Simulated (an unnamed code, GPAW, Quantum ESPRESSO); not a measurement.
# Monolayer T-TiS2: surface electronic structure, part 3 of 3

Wanted: the bands by layer, the work function or ionisation potential, and valence spectra of monolayer T-TiS2.

unnamed code, Quantum ESPRESSO 7.5 and GPAW 26.7.0; DFT, PBEsol, plane-wave PAW, default files, scalar-relativistic (the session's first sound run).

So far, gap on the k-mesh (eV): step 3 (relaxing the atoms, PBEsol) 0.0578; step 4 (layer-resolved bands, DOS and potential, PBEsol) 0.0696; step 5 (Quantum ESPRESSO: self-consistent run) 0.0708.

### Step 9. GPAW, plane waves

This step: DFT, PBEsol, PAW datasets of GPAW, plane waves, scalar-relativistic (GPAW 26.7.0).

GPAW, with its own PAW datasets and plane waves, is a further check on the main run's cell.

run.py reads:

```python
import json
import numpy as np
from ase import Atoms
from ase.parallel import paropen
from gpaw import GPAW, PW, FermiDirac, Mixer, MixerDif, setup_paths

setup_paths.insert(0, '.')
atoms = Atoms(['S', 'Ti', 'S'],
              cell=[[3.412, 0.0, 0.0], [-1.706, 2.954879, 0.0], [0.0, 0.0, 17.8475]],
              scaled_positions=[[0.333333, 0.666667, 0.577936], [0.0, -0.0, 0.5], [0.666667, 0.333333, 0.422064]],
              pbc=(True, True, True))
params = dict(mode=PW(420),
              xc='PBEsol',
              kpts={'size': (12, 12, 1), 'gamma': True},
              occupations=FermiDirac(0.02),
              nbands=-8,
              maxiter=200,
              txt='gs.txt',
              mixer=Mixer(0.05, 8, 80))
atoms.calc = calc = GPAW(**params)
atoms.get_potential_energy()
ef = calc.get_fermi_level()
nk, ns = len(calc.get_ibz_k_points()), calc.get_number_of_spins()
out = dict(free=atoms.get_potential_energy(force_consistent=True), ef=ef, nel=calc.get_number_of_electrons(), cell=atoms.cell[:], frac=atoms.get_scaled_positions(wrap=False),
           eig=[[calc.get_eigenvalues(k, s) for k in range(nk)] for s in range(ns)], forces=atoms.get_forces(apply_constraint=False))
out['v'] = calc.get_electrostatic_potential().mean(axis=(0, 1))
out['site_potential'] = calc.get_atomic_electrostatic_potentials()
dos = calc.dos(shift_fermi_level=False)
e = ef + np.arange(-30, 12, 0.05)
out['e'], out['dos'] = e - ef, dos.raw_dos(e, width=0.12)
kpts = [[0.333333, 0.333333, 0.0], [0.316667, 0.316667, 0.0], [0.3, 0.3, 0.0], [0.283333, 0.283333, 0.0], ..., [0.35, 0.3, 0.0]]  # list cut here
bands = calc.fixed_density(kpts=kpts, symmetry='off', txt='bands.txt', convergence={'bands': -2})
out['band_e'] = [[bands.get_eigenvalues(k, s) for k in range(len(kpts))] for s in range(ns)]
bands.write('bands.gpw', mode='all')
with paropen('out.json', 'w') as f:
    json.dump(out, f, default=lambda a: a.tolist())
```

Command:

```bash
$ gpaw-setup -f PBEsol S > setup.log
$ gpaw-setup -f PBEsol Ti > setup.log
$ OMP_NUM_THREADS=1 mpirun -n 4 gpaw python run.py > run.log
```

Numbers from this step:

| Quantity | Value |
| --- | --- |
| free energy | -19.79 eV |
| Fermi energy | -2.070 eV |
| gap on the k-mesh | 0.07547 eV |
| upper vacuum level less the lowest empty level (Kohn–Sham affinity) | 5.722 eV |

A(k,E), total over k along the path and E. Zero: valence-band maximum.

Ten even steps from '0' (0.02 eV⁻¹) to '9' (3.18 eV⁻¹), each cell a mean:
```
543323576421112444431100123445
112233211100000122110000001111
222223321100000112233333322222
777775555432113466665555667777
555554555665456542211122222445
111122334468886443321111133211
000000011125962112233333310000
000000111256355321111111000000
000012345873226776421111000000
001233234433333423467554411000
234322444111111131112455675432
986556542212221235333333346789
345885444457776435545666777543
124324533431112432453211112431
753346675210001246654333333357
776653212333333322243222222467
111100000011111000002322223311
000000000000000000000123321000
000000000000000000000000000000
000000000000000000000000000000
000000000000000000000000000000
000000000000000000000000000000
```
Columns: k along the path (Å⁻¹) from 0 to 2.90; rows upwards: E (eV) from -7.67 to 3.27.

Peaks of A(k,E) at the labelled points: for each region the eleven nearest the zero at most, each over 6 % of that point's highest, and the highest may be left out; weight and spread sum the levels within three half widths or 0.3 eV, so near peaks share levels. Peaks of the spectral function, the first 40 of 54 rows:

| point | weight on | E (eV) | A (1/eV) | weight near the peak | rms spread of levels (eV) |
| --- | --- | --- | --- | --- | --- |
| K | total | -4.23 | 4.327 | 3 | 0.073 |
| K | total | -2.41 | 3.871 | 3 | 0.124 |
| K | total | 1.05 | 1.976 | 3 | 0.277 |
| K | total | 1.63 | 3.405 | 3 | 0.277 |
| K | total | 3.29 | 3.25 | 2 | 0 |
| K | top | -4.23 | 1.227 | 0.858 | 0.075 |
| K | top | -2.41 | 1.165 | 0.952 | 0.129 |
| K | top | 1.07 | 0.148 | 0.307 | 0.231 |
| K | top | 1.63 | 0.419 | 0.307 | 0.231 |
| K | top | 3.29 | 0.669 | 0.414 | 0 |
| K | middle | -4.25 | 0.881 | 0.588 | 0.064 |
| K | middle | -2.39 | 1.027 | 0.664 | 0.07 |
| K | middle | 1.05 | 1.259 | 1.895 | 0.279 |
| K | middle | 1.63 | 2.109 | 1.895 | 0.279 |
| K | middle | 3.29 | 1.404 | 0.858 | 0 |
| Γ | total | -4.65 | 1.652 | 1 | 0 |
| Γ | total | -2.89 | 3.261 | 2 | 0 |
| Γ | total | -1.37 | 1.773 | 1 | 0 |
| Γ | total | 0.01 | 3.965 | 4 | 0.197 |
| Γ | total | 0.37 | 4.007 | 4 | 0.197 |
| Γ | total | 1.13 | 1.948 | 1 | 0 |
| Γ | top | -4.65 | 0.434 | 0.265 | 0 |
| Γ | top | -2.89 | 0.615 | 0.373 | 0 |
| Γ | top | -1.37 | 0.498 | 0.287 | 0 |
| Γ | top | 0.01 | 1.211 | 0.846 | 0.142 |
| Γ | top | 1.13 | 0.418 | 0.225 | 0 |
| Γ | middle | -4.65 | 0.642 | 0.39 | 0 |
| Γ | middle | -2.89 | 1.292 | 0.798 | 0 |
| Γ | middle | -1.37 | 0.387 | 0.206 | 0 |
| Γ | middle | 0.39 | 2.165 | 1.448 | 0.118 |
| Γ | middle | 1.11 | 0.581 | 0.263 | 0 |
| M | total | -5.31 | 1.666 | 1 | 0 |
| M | total | -4.11 | 1.74 | 1 | 0 |
| M | total | -2.83 | 3.289 | 2 | 0.028 |
| M | total | -1.91 | 2.054 | 2 | 0.223 |
| M | total | -1.49 | 1.987 | 2 | 0.223 |
| M | total | 0.07 | 1.716 | 1 | 0 |
| M | total | 1.47 | 2.042 | 2 | 0.185 |
| M | total | 1.81 | 2.035 | 2 | 0.185 |
| M | top | -5.31 | 0.462 | 0.276 | 0 |

From the valence-band maximum. Table of planar mean, electrostatic potential by z:

| z (Å) | planar mean, electrostatic potential (eV) |
| --- | --- |
| 0 | 5.80 |
| 1 | 5.80 |
| 2 | 5.80 |
| 3 | 5.80 |
| 4 | 5.80 |
| 5 | 5.78 |
| 6 | 5.45 |
| 7 | -2.15 |
| 8 | -7.40 |
| 9 | -14.0 |
| 10 | -10.4 |
| 11 | 0.751 |
| 12 | 5.59 |
| 13 | 5.79 |
| 14 | 5.80 |
| 15 | 5.80 |
| 16 | 5.80 |
| 17 | 5.80 |

The DOS has structure finer than the step of the table below, so its rows give means over 1 eV, whole bins alone (the curve runs from -14.8 to 5.18 eV). Peaks (eV: height): -11.9: 7.02, -4.1: 5.90, -2.8: 8.85, -1.8: 4.37, 1.5: 7.15, 3.0: 4.03, 3.5: 4.03.

Table of DOS by E, zero at the valence-band maximum; means over each step:

| E (eV) | DOS (states/eV/cell) |
| --- | --- |
| -14 | 0.0717 |
| -13 | 0.776 |
| -12 | 3.15 |
| -11 | 4.0e-5 |
| -10 | 0 |
| -9 | 0 |
| -8 | 0 |
| -7 | 0 |
| -6 | 0.00192 |
| -5 | 1.02 |
| -4 | 2.96 |
| -3 | 3.81 |
| -2 | 2.44 |
| -1 | 1.67 |
| 0 | 0.840 |
| 1 | 2.77 |
| 2 | 2.48 |
| 3 | 2.23 |
| 4 | 1.77 |

Levels are drawn here with a half width of 0.2 eV, so heights of A(k,E) don't compare between steps with other widths.

### Step 10. GPAW with atomic orbitals

This step: DFT, PBEsol, PAW datasets of GPAW, numerical atomic orbitals (LCAO), scalar-relativistic (GPAW 26.7.0).

An atomic-orbital basis pays off in large cells; this run shows what it costs in accuracy.

run.py, as its differences from that of step 9:

```diff
@@ -11,3 +11,3 @@
               pbc=(True, True, True))
-params = dict(mode=PW(420),
+params = dict(mode='lcao',
               xc='PBEsol',
@@ -18,2 +18,4 @@
               txt='gs.txt',
+              basis='dzp',
+              h=0.2,
               mixer=Mixer(0.05, 8, 80))
@@ -31,3 +33,3 @@
 kpts = [[0.333333, 0.333333, 0.0], [0.316667, 0.316667, 0.0], [0.3, 0.3, 0.0], [0.283333, 0.283333, 0.0], ..., [0.35, 0.3, 0.0]]  # list cut here
-bands = calc.fixed_density(kpts=kpts, symmetry='off', txt='bands.txt', convergence={'bands': -2})
+bands = calc.fixed_density(kpts=kpts, symmetry='off', txt='bands.txt')
 out['band_e'] = [[bands.get_eigenvalues(k, s) for k in range(len(kpts))] for s in range(ns)]
```

This step gave:

```
free energy            : -19.21 eV
Fermi energy           : -2.051 eV
DOS at the Fermi level : 0.61 states/eV/cell
```

A(k,E), total over k along the path and E. Zero: Fermi level.

Ten even steps from '_' (0.02 eV⁻¹) to '@' (3.33 eV⁻¹), each cell a mean:
```
====--------++**++==::..__..::========--....____....--======
......::::::::......__________..........____________........
::::....::::::::....__________....::::::::::::::::::::::::::
########**++++======--::....--==++****++++++++++++****######
====++++========++++++======++++==::::::::::::::::::--======
........::------====**######**====--::::..........----::....
______________......::++@@**::....::::------------..________
______________....::==**--++++--::..............____________
__________::----++####--::::**##**++==::........____________
______::----::::====::------::==::--==****++====--....______
::::----::::----==..____..____..--......::====++****++--::::
@@%%++====++====::..............--==::::::::------==++**%%@@
====++%%%%++========++**##**++====++++==++**##########++====
..::==----====::--==--::..::--==--::--==--::........::==::..
++++--::--++****==::..______....==****====--------::::--++++
%%##****++--::::::----::::::------::::==--::::::::::--==**%%
....::....__________....::....________..::--::....::----::..
__________________________________________..::----::..______
____________________________________________________________
____________________________________________________________
____________________________________________________________
____________________________________________________________
```
Columns: k along the path (Å⁻¹) from 0 to 2.90; rows upwards: E (eV) from -7.7 to 3.24.

Peaks of A(k,E) at the labelled points: for each region the eleven nearest the zero at most, each over 6 % of that point's highest, and the highest may be left out; weight and spread sum the levels within three half widths or 0.3 eV, so near peaks share levels. Peaks of the spectral function, the first 40 of 54 rows:

| point | weight on | E (eV) | A (1/eV) | weight near the peak | rms spread of levels (eV) |
| --- | --- | --- | --- | --- | --- |
| K | total | -4.34 | 4.281 | 3 | 0.077 |
| K | total | -2.48 | 3.805 | 3 | 0.133 |
| K | total | 0.98 | 1.97 | 3 | 0.279 |
| K | total | 1.56 | 3.405 | 3 | 0.279 |
| K | total | 3.28 | 3.244 | 2 | 0.001 |
| K | top | -4.32 | 1.258 | 0.889 | 0.079 |
| K | top | -2.48 | 1.168 | 0.975 | 0.139 |
| K | top | 1 | 0.162 | 0.318 | 0.243 |
| K | top | 1.56 | 0.423 | 0.318 | 0.243 |
| K | top | 3.28 | 0.691 | 0.429 | 0.001 |
| K | middle | -4.34 | 0.82 | 0.55 | 0.067 |
| K | middle | -2.46 | 0.955 | 0.617 | 0.072 |
| K | middle | 0.98 | 1.203 | 1.844 | 0.28 |
| K | middle | 1.56 | 2.07 | 1.844 | 0.28 |
| K | middle | 3.28 | 1.32 | 0.808 | 0.001 |
| Γ | total | -4.72 | 1.652 | 1 | 0 |
| Γ | total | -3 | 3.26 | 2 | 0 |
| Γ | total | -1.38 | 1.769 | 1 | 0 |
| Γ | total | 0.02 | 4.127 | 4 | 0.173 |
| Γ | total | 0.3 | 4.158 | 4 | 0.173 |
| Γ | total | 1.12 | 1.911 | 1 | 0 |
| Γ | top | -4.72 | 0.438 | 0.267 | 0 |
| Γ | top | -3 | 0.652 | 0.397 | 0 |
| Γ | top | -1.38 | 0.517 | 0.298 | 0 |
| Γ | top | -0.02 | 1.281 | 0.892 | 0.125 |
| Γ | top | 1.12 | 0.425 | 0.23 | 0 |
| Γ | middle | -4.72 | 0.621 | 0.377 | 0 |
| Γ | middle | -3 | 1.231 | 0.76 | 0 |
| Γ | middle | -1.38 | 0.337 | 0.178 | 0 |
| Γ | middle | 0.32 | 2.074 | 1.369 | 0.095 |
| Γ | middle | 1.12 | 0.522 | 0.243 | 0 |
| M | total | -5.42 | 1.669 | 1 | 0 |
| M | total | -4.2 | 1.738 | 1 | 0 |
| M | total | -2.9 | 3.324 | 2 | 0.017 |
| M | total | -1.94 | 2.082 | 2 | 0.206 |
| M | total | -1.56 | 2.028 | 2 | 0.206 |
| M | total | 0.04 | 1.716 | 1 | 0 |
| M | total | 1.4 | 2.04 | 2 | 0.186 |
| M | total | 1.72 | 2.03 | 2 | 0.186 |
| M | top | -5.42 | 0.479 | 0.286 | 0 |

From the Fermi level. The planar mean, electrostatic potential by z:

z (Å), planar mean, electrostatic potential (eV) and a bar from the least value:
```
        0        5.8 ##############################
        1        5.8 ##############################
        2        5.8 ##############################
        3        5.8 ##############################
        4        5.8 ##############################
        5        5.8 ##############################
        6        5.5 ##############################
        7       -2.1 ##################
        8       -7.5 ##########
        9      -14.2 
       10      -10.6 #####
       11        0.7 ######################
       12        5.6 ##############################
       13        5.8 ##############################
       14        5.8 ##############################
       15        5.8 ##############################
       16        5.8 ##############################
       17        5.8 ##############################
```

The DOS has structure finer than the step of the table below, so its rows give means over 0.5 eV, whole bins alone (the curve runs from -14.9 to 6.65 eV). Peaks (eV: height): -12.05: 7.29, -4.25: 5.51, -2.85: 8.37, -1.85: 4.22, 1.45: 7.29, 3.05: 4.25, 3.45: 4.15.

The DOS by E, zero at the Fermi level; means over each step:

| E (eV) | DOS (states/eV/cell) |
| --- | --- |
| -14.5 | 0 |
| -14.0 | 0.0251 |
| -13.5 | 0.559 |
| -13.0 | 0.824 |
| -12.5 | 1.91 |
| -12.0 | 4.67 |
| -11.5 | 0.0157 |
| -11.0 | 0 |
| -10.5 | 0 |
| -10.0 | 0 |
| -9.5 | 0 |
| -9.0 | 0 |
| -8.5 | 0 |
| -8.0 | 0 |
| -7.5 | 0 |
| -7.0 | 0 |
| -6.5 | 0 |
| -6.0 | 0 |
| -5.5 | 0.337 |
| -5.0 | 1.19 |
| -4.5 | 2.83 |
| -4.0 | 3.21 |
| -3.5 | 1.53 |
| -3.0 | 5.55 |
| -2.5 | 2.39 |
| -2.0 | 2.57 |
| -1.5 | 2.26 |
| -1.0 | 1.80 |
| -0.5 | 0.275 |
| 0.0 | 0.623 |
| 0.5 | 2.61 |
| 1.0 | 1.77 |
| 1.5 | 6.01 |
| 2.0 | 1.04 |
| 2.5 | 0.0412 |
| 3.0 | 2.79 |
| 3.5 | 3.41 |
| 4.0 | 1.75 |
| 4.5 | 0.00650 |
| 5.0 | 0 |
| 5.5 | 0 |
| 6.0 | 0.00150 |

Levels are drawn here with a half width of 0.2 eV, so heights of A(k,E) don't compare between steps with other widths.

### Step 11. Cross-check between programs

Each program ran the same cell and functional with its own potentials and basis. Levels are from each run's zero of energy. The LCAO run uses a double-zeta polarised basis, which isn't converged: its levels can miss those of plane waves by tenths of an eV or more, filled ones included.

| quantity | unnamed code | QE | GPAW | GPAW LCAO |
| --- | --- | --- | --- | --- |
| ionisation potential, upper face (eV) | 5.79 | 5.80 | 5.80 | - |
| level at K (eV) | -2.65 | -2.65 | -2.65 | -2.74 |
| level at K (eV) | -2.39 | -2.39 | -2.39 | -2.45 |
| level at K (eV) | 1.03 | 1.03 | 1.04 | 0.97 |
| level at K (eV) | 1.62 | 1.62 | 1.62 | 1.56 |
| level at Γ (eV) | -1.36 | -1.36 | -1.36 | -1.38 |
| level at Γ (eV) | 0.00 | 0.00 | 0.00 | -0.02 |
| level at Γ (eV) | 0.39 | 0.39 | 0.39 | 0.33 |
| level at Γ (eV) | 1.13 | 1.13 | 1.13 | 1.13 |
| level at M (eV) | -1.47 | -1.46 | -1.47 | -1.54 |
| level at M (eV) | 0.07 | 0.07 | 0.07 | 0.03 |
| level at M (eV) | 1.45 | 1.45 | 1.46 | 1.38 |
| level at M (eV) | 1.82 | 1.82 | 1.83 | 1.75 |

### Step 12. What came out

```json
{
  "ionisation potential": "5.79 eV",
  "electron affinity (Kohn–Sham)": "5.72 eV"
}
```

**Reading.** The valence top of monolayer T-TiS2 lies 5.79 eV below the vacuum and the lowest empty level 5.72 eV. The gap on the path is indirect, from Γ to M. At 21.2 eV the valence spectrum has its highest listed peaks within 10.5 eV at 1.8 eV (S 3p), 2.8 eV (Ti 3d) and 4.1 eV (S 3p). At 1486.7 eV the valence spectrum has its highest listed peaks within 13 eV at 1.8 eV (S 3p), 2.8 eV (S 3p), 4.1 eV (S 3p) and 12.1 eV (S 3s). The shell named is the one with most of the intensity, cross sections included, not always the one with most states there. In the main run, from 1486.7 eV towards hard X-rays the S 3s share grows by 24 points, as its cross section falls more slowly with photon energy than those of the shells it gains on. The plane-wave programs agree on the ionisation potential, upper face to 0.01 eV. Over the 12 levels in this table, those of QE differ from the unnamed code's by 0.001 eV on average and 0.003 eV at most, matching each to the nearest level within 0.3 eV. Over the 12 levels in this table, those of GPAW differ from the unnamed code's by 0.003 eV on average and 0.006 eV at most, matching each to the nearest level within 0.3 eV. Over the 12 levels in this table, those of GPAW LCAO differ from the unnamed code's by 0.051 eV on average and 0.083 eV at most, matching each to the nearest level within 0.3 eV. The in-plane lattice is the parent's, not this functional's own, and band edges are sensitive to such strain. The affinity uses the Kohn–Sham gap, which is too small, so the true affinity is lower and the true ionisation potential usually higher.

[Logs are printed without paths, hosts, clocks, repeated set-up lines and the standing remarks that a program may print on its own settings, such as how far it seeks lower states.]

[Hosts, paths, dates, database ids (printed as entryN), source tags and the programs' standing remarks are cut or masked in the printed files.]

[Maps of the electrostatic potential energy from the unnamed code leave out the sawtooth potential of an applied field or a dipole correction, so their vacuum need not be flat; work functions include it.]
